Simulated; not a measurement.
# Bands by layer and vacuum level of the (100) face of fcc Pb (6-atom slab), part 3 of 3

Aim: the bands that angle-resolved photoemission would see on the (100) face of fcc Pb (6-atom slab), and the vacuum level. Spin–orbit coupling is left out of the bands unless a step names it.

DFT, PBEsol, plane-wave PAW, default files, scalar-relativistic.

So far, work function, upper face (eV): step 3 (relaxing the atoms) 3.84.

## Step 4: Layer-resolved bands, DOS and potential (continued)

From the Fermi level. The planar mean, electrostatic potential by z:

```
z (Å)  planar mean, electrostatic potential (eV)
  0.0                                       3.83
  0.5                                       3.83
  1.0                                       3.83
  1.5                                       3.83
  2.0                                       3.83
  2.5                                       3.83
  3.0                                       3.83
  3.5                                       3.81
  4.0                                       3.77
  4.5                                       3.63
  5.0                                       3.13
  5.5                                       1.49
  6.0                                      -5.06
  6.5                                      -9.50
  7.0                                      -9.03
  7.5                                      -3.49
  8.0                                      -2.31
  8.5                                      -8.42
  9.0                                      -9.71
  9.5                                      -6.65
 10.0                                     -0.105
 10.5                                      -1.29
 11.0                                      -8.14
 11.5                                      -9.75
 12.0                                      -7.10
 12.5                                     -0.531
 13.0                                      -1.67
 13.5                                      -8.33
 14.0                                      -9.73
 14.5                                      -6.75
 15.0                                     -0.205
 15.5                                      -1.16
 16.0                                      -8.02
 16.5                                      -9.75
 17.0                                      -7.23
 17.5                                      -1.34
 18.0                                      -5.27
 18.5                                      -9.51
 19.0                                      -9.02
 19.5                                      -3.01
 20.0                                       2.09
 20.5                                       3.32
 21.0                                       3.68
 21.5                                       3.79
 22.0                                       3.82
 22.5                                       3.83
 23.0                                       3.83
 23.5                                       3.83
 24.0                                       3.83
 24.5                                       3.83
 25.0                                       3.83
```

Window up to 1.6 eV. Shell moments, by row:

```
element  shell  occupied states an atom  centre of occupied part (eV)  rms width of occupied part (eV)  centre up to the window's top (eV)  rms width up to the window's top (eV)
     Pb     6s                    1.828                        -7.611                            2.537                               -7.27                                   2.99
     Pb     6p                    2.143                        -3.208                            3.194                               -1.97                                  3.272
     Pb     5d                     9.99                        -16.91                           0.5451                               -16.9                                 0.6566
```

Recipe: projected DOS times atomic cross section and asymmetry factor (unpolarised light, 60° from the beam), occupied states only, Fermi edge at 300 K, a Lorentzian width of 0.2 eV growing by 0.05 eV per eV of binding energy, and a resolution of 0.2 eV. Each atom is damped by exp[−depth/(λ cos θ)], θ = 60° from the normal, λ from the universal curve. Curves are cut 10 eV under the photon energy, above any shell that the free atom's threshold puts out of reach, or at the lower edge of the window: 11.2 eV at 21.2 eV, 19.1 eV at 40.8 eV, 19.1 eV at 1486.7 eV and 19.1 eV at 5950 eV. Matrix elements of the solid and inelastic losses aren't modelled, nor non-dipole terms, which matter above 3 keV.

How the area divides among the shells (%):

```
shell  21.2 eV  40.8 eV  1486.7 eV  5950 eV
Pb 6s     19.9      0.1        2.4      5.2
Pb 6p     80.1      0.8        1.6      3.2
Pb 5d      0.0     99.1       96.0     91.6
```

Regions along c: top from 15.2 to 22.7 Å, middle from 10.2 to 15.2 Å.

States with weight above 0.08 nearest the zero at (½,0) of the zone, within the window kept, -8.0 to 1.8 eV (levels that the program groups as degenerate share a row):

```
E (eV)  weight, total  weight, top  weight, middle
 -6.69           2.00         0.63            0.75
 -6.59           2.00         0.89            0.22
 -3.21           2.00         0.54            0.92
 -2.83           2.00         0.90            0.21
 -1.97           2.00         0.55            0.91
 -0.58           2.00         0.54            0.92
  0.45           2.00         0.48            1.03
  0.76           2.00         0.88            0.24
  1.08           2.00         0.79            0.41
  1.66           2.00         0.59            0.81
```

States with weight above 0.08 nearest the zero at Γ of the zone, within the window kept, -8.0 to 1.8 eV (levels that the program groups as degenerate share a row):

```
E (eV)  weight, total  weight, top  weight, middle
 -7.13           1.00         0.30            0.39
 -2.75           1.00         0.29            0.41
 -1.38           1.00         0.42            0.16
  0.33           1.00         0.35            0.29
```

States with weight above 0.08 nearest the zero at (0,½) of the zone, within the window kept, -8.0 to 1.8 eV (levels that the program groups as degenerate share a row):

```
E (eV)  weight, total  weight, top  weight, middle
 -3.93           2.00         0.49            1.01
 -2.97           2.00         0.88            0.24
 -1.69           2.00         0.61            0.77
  1.01           2.00         0.64            0.72
```

States with weight above 0.08 nearest the zero at (½,½) of the zone, within the window kept, -8.0 to 1.8 eV (levels that the program groups as degenerate share a row):

```
E (eV)  weight, total  weight, top  weight, middle
 -3.93           2.00         0.49            1.01
 -2.97           2.00         0.88            0.24
 -1.69           2.00         0.61            0.77
  1.01           2.00         0.64            0.72
```

The largest force component on a free atom is 0.032 eV/Å, a little over the usual target of 0.03 eV/Å. At the Fermi level the DOS is 2.35 states/eV a cell, and on the broadened curves Pb 6p holds 89 % of the total there.

## Step 5: Outcome

```
work function : 3.83 eV
```

What this shows: The Fermi level of the (100) face of fcc Pb (6-atom slab) lies 3.83 eV below the vacuum. No level with weight over 0.3 between −3.0 and 1.8 eV at the labelled points has over 36 % of its weight in the top region and under 6 % in the middle, the test used here for a surface state; levels near these limits can still be surface states of a thicker slab. At 21.2 eV the valence spectrum has its highest listed peaks within 10.8 eV at 0.3 eV (Pb 6p), 1.0 eV (Pb 6p), 1.7 eV (Pb 6p), 2.4 eV (Pb 6p) and 7.8 eV (Pb 6s). At 1486.7 eV the valence spectrum has its highest listed peaks within 13 eV at 0.3 eV (Pb 6p), 1.0 eV (Pb 6p), 1.7 eV (Pb 6p), 2.4 eV (Pb 6p) and 7.7 eV (Pb 6s), and the deeper Pb 5d line at 16.9 eV is higher still (without the spin–orbit splitting that a measurement shows). The shell named is the one with most of the intensity, cross sections included, not always the one with most states there. Semilocal functionals put filled localised shells such as Pb 5d too near the top of the filled states. Small or evenly spaced maxima in the DOS and spectra can be ripples of the k-mesh or the slab's few quantum-well levels. Spin–orbit coupling is left out, which matters for the heavy atoms here. The slab's own atoms span 12.0 Å, so bulk bands appear as a few quantum-well levels, and states of the two faces can mix.

Run times and hardware (PBEsol, Pb, cutoff 420 eV), all on 2 threads of Arm Neoverse V2, shared host:

| run | atoms | k-mesh | dense mesh | wall time |
| --- | --- | --- | --- | --- |
| SCF, fields at the nuclei and DOS | 1 | 14×14×14 | 20×20×20 | 4.2 s |
| relaxation of atoms | 6 | 12×12×1 | – | 47 s |
| SCF, states at listed k-points, fields at the nuclei and DOS | 6 | 16×16×1 | – | 34 s |

[Logs are printed without paths, hosts, clocks, repeated set-up lines and the standing remarks that a program may print on its own settings, such as how far it seeks lower states.]

[Hosts, paths, dates, database ids (printed as entryN), source tags and the programs' standing remarks are cut or masked in the printed files.]

[Maps of the electrostatic potential energy from the program leave out the sawtooth potential of an applied field or a dipole correction, so their vacuum need not be flat; work functions include it.]
